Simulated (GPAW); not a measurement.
**Ge K ELNES/XANES of Cu2HgGeS4 (I-42m) from DFT**

The structure is tetragonal, space group I-42m (No. 121). The conventional cell has a = 5.487 Å, b = 5.487 Å, c = 10.542 Å, α = 90.00°, β = 90.00°, γ = 90.00°. Nearest to Hg lie 4 S at 2.50 Å. Nearest to Ge lie 4 S at 2.28 Å. Nearest to Cu lie 4 S at 2.31 Å. Nearest to S lie 1 Ge at 2.28 Å and 2 Cu at 2.31 Å and 1 Hg at 2.50 Å. Farther neighbours and most contacts between anions are not listed.

```xyz
8
Lattice="-2.7437 2.7437 5.2711 2.7437 -2.7437 5.2711 2.7437 2.7437 -5.2711" Properties=species:S:1:pos:R:3 pbc="T T T"
Hg    0.0000    0.0000    0.0000
Ge    0.0000    0.0000    5.2711
Cu    2.7437    0.0000    2.6356
Cu    0.0000    2.7436    2.6356
S     1.2736   -1.2736    3.8785
S     1.2736    1.2736    6.6638
S    -1.2736    1.2736    3.8785
S     1.4700    1.4700    1.3926
```

| Quantity | Value |
| --- | --- |
| method | X-ray absorption from dipole matrix elements to empty bands, plane-wave PAW LDA (and 1 further level or step) |
| program | GPAW 26.7.0 |
| settings of one run | absorber element Ge, edge K, core hole XCH, cutoff 430 eV, 5×5×5 k-mesh, smearing width 0.1 eV, charge keyword -1 e, hole distance 5.487 Å, k mesh spectrum 5×5×5, empty bands 97, core width tabulated 1.96 eV |
| cost | 3 runs, 78 s in all on 4 MPI ranks of Intel Xeon Platinum 8488C (Sapphire Rapids), shared host (the runs of this entry) |
| notes | The script folds with a Gaussian, whereas the core hole’s own line is a Lorentzian, so the onset is too steep and the first peak too high. The unit cell’s mesh shows no gap over 0.35 eV. That is right for a metallic compound; for a small-gap or correlated insulator it would be the fault of the functional or of the assumed magnetic order, and the hole would be screened too well. The holes are only 5.5 Å apart, so the shape is probably not converged with cell size; no larger cell was run here. The structure is a published determination, not relaxed. |
| absorber and edge | Ge K, atom 2 of the ground-state input (counted from 1) |
| surroundings | 4 S at 2.28 Å (tetrahedral, site symmetry -42m) |
| highest intensity below 24 eV | 1.8 eV above the zero, height 2.95 |

The Ge K edge of atom 2, with 4 S at 2.28 Å (tetrahedral, site symmetry -42m), has its highest intensity of the first 24 eV at 1.8 eV above the zero, 2.9 times the mean level of the first 20 eV (Gaussian full width 1.96 eV up to 4 eV, rising linearly to 3.5 eV at 25 eV). At the Ge K edge of atom 2 polarisation matters most near 1.6 eV, where the curves differ by 1.0 on this scale.

[Logs are printed without paths, hosts, clocks, repeated set-up lines and the standing remarks that a program may print on its own settings, such as how far it seeks lower states.]

[Hosts, paths, dates, database ids (printed as entryN), source tags and the programs' standing remarks are cut or masked in the printed files.]

[Lists of maxima count a maximum above −3 eV only where it reaches 4 % of the highest in the window and stands out from its surroundings by 2 % of it (1.5 % where it reaches 55 %); shoulders and weaker maxima are passed over, and of the rest the first, up to two pre-edge ones and the few strongest are named.]
